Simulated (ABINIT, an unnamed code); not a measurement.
## RbCl (Pm-3m): the LO frequency by hand

Wanted: the LO mode of RbCl (Pm-3m) from the TO mode and the field response.

Method: DFT LDA, scalar-relativistic, plane waves, PseudoDojo norm-conserving pseudopotentials, in ABINIT 10.8.3.

**1. The relaxed structure**

It takes space group Pm-3m (No. 221, cubic). Conventional cell: a = 3.785 Å, b = 3.785 Å, c = 3.785 Å, α = 90.00°, β = 90.00°, γ = 90.00°. Nearest to Rb lie 8 Cl at 3.28 Å. Nearest to Cl lie 8 Rb at 3.28 Å. Farther neighbours and most contacts between anions are not listed.

This is the cell after its relaxation at this level of theory, not the database cell from which that began.

**2. What the response run gave**

A linear-response run on the relaxed cell, with the response to an electric field; only its zone-centre results are used. Cutoff 24 Ha, k mesh 6×6×6.

Numbers of over 12 decimals in the logs are rounded to 6 here.

The log of the run:

```text
[banners, grids, parts of the stress and lines that vanish by symmetry left out]
- input  file    -> dfpt_gamma.abi
- output file    -> dfpt_gamma.abo
- root for input  files -> dfpt_gammai
[...]
DATASET    1 : space group Pm -3 m (#221); Bravais cP (primitive cubic)
[...]
nfft =       32768          nkpt =         112
[...]
DATASET    2 : space group Pm -3 m (#221); Bravais cP (primitive cubic)
[...]
nfft =       32768          nkpt =         112
[...]
== DATASET  1 ==================================================================
[...]
cutoff_energies: {ecut:  24.0, pawecutdg:  -1.0, }
[...]
- 17.00000   7.00000  180309                  znucl, zion, pspdat
[...]
Perturbation : derivative vs k along direction   1
[...]
-ETOT  1  -12.000430549754     -1.200E+01 2.778E-01 0.000E+00
 ETOT  2  -12.022726101769     -2.230E-02 1.083E-03 0.000E+00
 ETOT  3  -12.022893755471     -1.677E-04 2.590E-05 0.000E+00
 ETOT  4  -12.022895475185     -1.720E-06 1.186E-07 0.000E+00
 ETOT  5  -12.022895494779     -1.959E-08 4.334E-09 0.000E+00
[...]
At SCF step   12   max residual=  9.96E-21 < tolwfr=  1.00E-20 =>converged.
[...]
Perturbation : derivative vs k along direction   2
[...]
-ETOT  1  -12.000215858364     -1.200E+01 2.778E-01 0.000E+00
[...]
At SCF step   12   max residual=  9.96E-21 < tolwfr=  1.00E-20 =>converged.
[...]
Perturbation : derivative vs k along direction   3
[...]
-ETOT  1  -12.000430567198     -1.200E+01 2.778E-01 0.000E+00
[...]
At SCF step   12   max residual=  9.96E-21 < tolwfr=  1.00E-20 =>converged.
[...]
1        1       0.8855905966    0.0000000000
     1        2       0.0000000000    0.0000000000
     1        3       0.0000000000    0.0000000000
     2        1       0.0000000000    0.0000000000
     2        2       0.8855905966   -0.0000000000
     2        3       0.0000000000    0.0000000000
     3        1       0.0000000000    0.0000000000
     3        2       0.0000000000    0.0000000000
     3        3       0.8855905966    0.0000000000
[...]
== DATASET  2 ==================================================================
[...]
cutoff_energies: {ecut:  24.0, pawecutdg:  -1.0, }
[...]
Perturbation : displacement of atom   1   along direction   1
[...]
-ETOT  1   1.137263     -9.663E+02 3.800E+00 4.101E+01
[...]
At SCF step   10       vres2   =  7.47E-14 < tolvrs=  1.00E-10 =>converged.
[...]
Perturbation : displacement of atom   2   along direction   1
[...]
-ETOT  1   1.263430     -6.217E+02 2.354E+00 4.600E+02
[...]
At SCF step   10       vres2   =  3.28E-12 < tolvrs=  1.00E-10 =>converged.
[...]
Perturbation : homogeneous electric field along direction   1
[...]
-ETOT  1  -37.123153244800     -3.712E+01 2.220E+00 7.039E+03
[...]
ETOT  8  -42.845680649941     -4.704E-10 2.878E-12 2.701E-09
 ETOT  9  -42.845680649943     -2.501E-12 5.156E-14 2.243E-11
 At SCF step    9       vres2   =  2.24E-11 < tolvrs=  1.00E-10 =>converged.
[...]
Dielectric tensor, in cartesian coordinates,
[...]
1    4   1    4         2.9065258198        -0.0000000000
   1    4   2    4        -0.0000000000        -0.0000000000
   1    4   3    4        -0.0000000000        -0.0000000000
   2    4   1    4        -0.0000000000        -0.0000000000
   2    4   2    4         2.9065258198        -0.0000000000
   2    4   3    4        -0.0000000000        -0.0000000000
   3    4   1    4        -0.0000000000        -0.0000000000
   3    4   2    4        -0.0000000000        -0.0000000000
   3    4   3    4         2.9065258198        -0.0000000000
  Effective charges, in cartesian coordinates,
[...]
1    1   1    4         1.2344384626         0.0000000000
   2    1   1    4         0.0000000000         0.0000000000
   3    1   1    4         0.0000000000         0.0000000000
   1    2   1    4        -1.2359100313         0.0000000000
   2    2   1    4         0.0000000000         0.0000000000
[...]
Effective charges, in cartesian coordinates,
[...]
2    4   1    2         0.0000000000         0.0000000000
   3    4   1    2         0.0000000000         0.0000000000
   1    4   2    2         0.0000000000         0.0000000000
   2    4   2    2        -1.2359101001         0.0000000000
   3    4   2    2         0.0000000000         0.0000000000
   1    4   3    2         0.0000000000         0.0000000000
   2    4   3    2         0.0000000000         0.0000000000
   3    4   3    2        -1.2359101001         0.0000000000
  Phonon wavevector (reduced coordinates) :  0.00000  0.00000  0.00000
 Phonon energies in Hartree :
[...]
Phonon frequencies in cm-1    :
- -5.276970E-01 -5.276969E-01 -5.276966E-01  1.200841E+02  1.200841E+02
-  1.200841E+02
  Phonon at Gamma, with non-analyticity in the
[...]
Phonon energies in Hartree :
[...]
Phonon frequencies in cm-1    :
- -5.276970E-01 -5.276969E-01 -5.251626E-01  1.200841E+02  1.200841E+02
-  1.828437E+02
  Phonon at Gamma, with non-analyticity in the
[...]
Phonon energies in Hartree :
[...]
Phonon frequencies in cm-1    :
- -5.276970E-01 -5.276966E-01 -5.251628E-01  1.200841E+02  1.200841E+02
-  1.828437E+02
  Phonon at Gamma, with non-analyticity in the
[...]
Phonon energies in Hartree :
[...]
Phonon frequencies in cm-1    :
- -5.276969E-01 -5.276966E-01 -5.251629E-01  1.200841E+02  1.200841E+02
-  1.828437E+02
[...]
fcart2     0.0000000000E+00  0.0000000000E+00  0.0000000000E+00
           strten2     0.0000000000E+00  0.0000000000E+00  0.0000000000E+00
================================================================================
```

```
                       quantity   value
             cell volume Ω (Å³)  54.243
                 mass of Rb (u)  85.468
                 mass of Cl (u)  35.450
     Born charge of Rb, raw (e)   1.234
     Born charge of Cl, raw (e)  -1.236
                             ε∞   2.906
ω(TO) after the sum rule (cm⁻¹)   120.1
```

**3. The calculation**

The charges must sum to zero over the cell; taking off their mean, -0.001 e, leaves Z* = 1.235 e on Rb. In the polar mode Rb moves against Cl, so the reduced mass is μ = 85.47 × 35.45 / 120.92 = 25.057 u.

A longitudinal wave builds up a field that adds to the restoring force: ω(LO)² = ω(TO)² + 4π Z*² / (μ Ω ε∞), in Hartree atomic units. With μ = 45676 electron masses and Ω = 366.05 bohr³ the second term is 3.9450e-07 Ha², or 19003 cm⁻² (1 Ha = 219474.6 cm⁻¹).

So ω(LO) = √(14422 + 19003) = 182.8 cm⁻¹, and by the Lyddane-Sachs-Teller relation ε₀ = ε∞ (ω(LO)/ω(TO))² = 6.74.

**4. Check against the program**

The analysis program adds the same non-analytic term to the full matrix.

The log of the run:

```text
[banners, grids, parts of the stress and lines that vanish by symmetry left out]
-outvars_anaddb: echo values of input variables ----------------------

 Flags :
[...]
Dielectric Tensor and Effective Charges
[...]
Effective charge tensors after
[...]
Phonon wavevector (reduced coordinates) :  0.00000  0.00000  0.00000
 Phonon energies in Hartree :
[...]
Phonon energies in meV     :
-  0.000000E+00  0.000000E+00  0.000000E+00  1.488887E+01  1.488887E+01
-  1.488887E+01
 Phonon frequencies in cm-1    :
-  0.000000E+00  0.000000E+00  0.000000E+00  1.200868E+02  1.200868E+02
-  1.200868E+02
 Phonon frequencies in Thz     :
-  0.000000E+00  0.000000E+00  0.000000E+00  3.600113E+00  3.600113E+00
-  3.600113E+00
 Phonon energies in Kelvin  :
-  0.000000E+00  0.000000E+00  0.000000E+00  1.727782E+02  1.727782E+02
-  1.727782E+02
[...]
-  1  0.00000000E+00  0.00000000E+00  2.12995291E-03
-     0.00000000E+00  0.00000000E+00  0.00000000E+00
-  2  0.00000000E+00  0.00000000E+00  2.12995257E-03
-     0.00000000E+00  0.00000000E+00  0.00000000E+00
[...]
-  1  0.00000000E+00  2.12995291E-03  0.00000000E+00
-     0.00000000E+00  0.00000000E+00  0.00000000E+00
-  2  0.00000000E+00  2.12995257E-03  0.00000000E+00
-     0.00000000E+00  0.00000000E+00  0.00000000E+00
[...]
-  1  2.12995291E-03  0.00000000E+00  0.00000000E+00
-     0.00000000E+00  0.00000000E+00  0.00000000E+00
-  2  2.12995257E-03  0.00000000E+00  0.00000000E+00
-     0.00000000E+00  0.00000000E+00  0.00000000E+00
[...]
-  1  0.00000000E+00  0.00000000E+00  1.37180799E-03
-     0.00000000E+00  0.00000000E+00  0.00000000E+00
-  2  0.00000000E+00  0.00000000E+00 -3.30709452E-03
-     0.00000000E+00  0.00000000E+00  0.00000000E+00
[...]
-  1  0.00000000E+00  1.37180799E-03  0.00000000E+00
-     0.00000000E+00  0.00000000E+00  0.00000000E+00
-  2  0.00000000E+00 -3.30709452E-03  0.00000000E+00
-     0.00000000E+00  0.00000000E+00  0.00000000E+00
[...]
-  1  1.37180799E-03  0.00000000E+00  0.00000000E+00
-     0.00000000E+00  0.00000000E+00  0.00000000E+00
-  2 -3.30709452E-03  0.00000000E+00  0.00000000E+00
-     0.00000000E+00  0.00000000E+00  0.00000000E+00
[...]
-     1         -0.000000    -0.000000     0.000000     0.000000
-     2          0.000000     0.000000     0.000000     0.000000
-     3          0.000000     0.000000     0.000000     0.000000
-     4         -0.000000    -0.000000     1.614172     1.614172
-     5         -0.000000     1.614172     0.000000     1.614172
-     6          1.614172     0.000000     0.000000     1.614172
[...]
-   1     Real    0.0000E+00  0.0000E+00  0.0000E+00  0.0000E+00  0.0000E+00  0.0000E+00  0.0000E+00
[...]
-  2.266678E+01
 Phonon frequencies in cm-1    :
-  0.000000E+00  0.000000E+00  0.000000E+00  1.200868E+02  1.200868E+02
-  1.828199E+02
 Phonon frequencies in Thz     :
-  0.000000E+00  0.000000E+00  0.000000E+00  3.600113E+00  3.600113E+00
-  5.480803E+00
 Phonon energies in Kelvin  :
-  0.000000E+00  0.000000E+00  0.000000E+00  1.727782E+02  1.727782E+02
-  2.630370E+02
[...]
-  1  0.00000000E+00  0.00000000E+00  2.12995291E-03
-     0.00000000E+00  0.00000000E+00  0.00000000E+00
-  2  0.00000000E+00  0.00000000E+00  2.12995257E-03
-     0.00000000E+00  0.00000000E+00  0.00000000E+00
[...]
Phonon at Gamma, with non-analyticity in the
[...]
Phonon energies in Hartree :
[...]
Phonon energies in meV     :
-  0.000000E+00  0.000000E+00  0.000000E+00  1.488887E+01  1.488887E+01
-  2.266678E+01
 Phonon frequencies in cm-1    :
-  0.000000E+00  0.000000E+00  0.000000E+00  1.200868E+02  1.200868E+02
-  1.828199E+02
 Phonon frequencies in Thz     :
-  0.000000E+00  0.000000E+00  0.000000E+00  3.600113E+00  3.600113E+00
-  5.480803E+00
 Phonon energies in Kelvin  :
-  0.000000E+00  0.000000E+00  0.000000E+00  1.727782E+02  1.727782E+02
-  2.630370E+02
[...]
Phonon at Gamma, with non-analyticity in the
[...]
Phonon energies in Hartree :
[...]
Phonon energies in meV     :
-  0.000000E+00  0.000000E+00  0.000000E+00  1.488887E+01  1.488887E+01
-  2.266678E+01
 Phonon frequencies in cm-1    :
-  0.000000E+00  0.000000E+00  0.000000E+00  1.200868E+02  1.200868E+02
-  1.828199E+02
 Phonon frequencies in Thz     :
-  0.000000E+00  0.000000E+00  0.000000E+00  3.600113E+00  3.600113E+00
-  5.480803E+00
 Phonon energies in Kelvin  :
-  0.000000E+00  0.000000E+00  0.000000E+00  1.727782E+02  1.727782E+02
-  2.630370E+02
[...]
-  1  0.00000000E+00 -2.12995287E-03 -3.13605878E-07
-     0.00000000E+00  0.00000000E+00  0.00000000E+00
-  2  0.00000000E+00 -2.12995259E-03 -3.13670485E-07
-     0.00000000E+00  0.00000000E+00  0.00000000E+00
[...]
-  1  2.12995289E-03  0.00000000E+00  0.00000000E+00
-     0.00000000E+00  0.00000000E+00  0.00000000E+00
-  2  2.12995261E-03  0.00000000E+00  0.00000000E+00
-     0.00000000E+00  0.00000000E+00  0.00000000E+00
[...]
-  1  1.51251615E-04  8.85504148E-04 -1.03675576E-03
-     0.00000000E+00  0.00000000E+00  0.00000000E+00
-  2 -3.64630758E-04 -2.13473455E-03  2.49936531E-03
-     0.00000000E+00  0.00000000E+00  0.00000000E+00
[...]
-  1  1.10981728E-03 -6.85896380E-04 -4.23920897E-04
-     0.00000000E+00  0.00000000E+00  0.00000000E+00
-  2 -2.67549880E-03  1.65352890E-03  1.02196990E-03
-     0.00000000E+00  0.00000000E+00  0.00000000E+00
[...]
Direction                     Dielectric constant
[...]
0.00000   0.00000   1.00000      6.73643665
   1.00000   1.00000   1.00000      6.73643665
-
```

```
    quantity  by hand  program
ω(LO) (cm⁻¹)    182.8    182.8
          ε₀     6.74     6.74
```

**5. Summary of results**

```yaml
to_mode: 120.1 cm⁻¹
lo_mode: 182.8 cm⁻¹
static_dielectric_constant: 6.736
```

**Reading.** The LO mode of RbCl (Pm-3m) lies at 183 cm⁻¹, 63 cm⁻¹ above the TO mode; the formula meets the program within 0.1 cm⁻¹, as it must for a cubic crystal with one polar mode. ω(LO)² − ω(TO)² goes with Z*²/ε∞: an error of 5 % in ε∞ would move the LO mode by 2.5 cm⁻¹, and semilocal functionals tend to overestimate ε∞. These are harmonic values at zero temperature, at the volume of this functional, for the structure held cubic; stability elsewhere in the zone is no part of this calculation.

Wall times in the study that this comes from, which may hold more runs than are used here (ABINIT, LDA, RbCl, 2 atoms, k-mesh 6×6×6, cutoff 24 Ha), on shared hosts:

| run | hardware | wall time |
| --- | --- | --- |
| single point | 2 MPI ranks of Arm Neoverse N1 | 9.9 s |
| zone-centre linear response | 2 MPI ranks of Arm Neoverse N1 | 2.6 min |
| zone-centre analysis | 1 thread of Arm Neoverse N1 | 0.54 s |

Each time is that of one step. Some steps read the files of earlier runs, which need not all be listed here.

[Host names and launcher messages were left out of these logs when they were recorded.]

[Logs are printed without paths, hosts, clocks, repeated set-up lines and the standing remarks that a program may print on its own settings, such as how far it seeks lower states.]

[Hosts, paths, dates, database ids (printed as entryN), source tags and the programs' standing remarks are cut or masked in the printed files.]
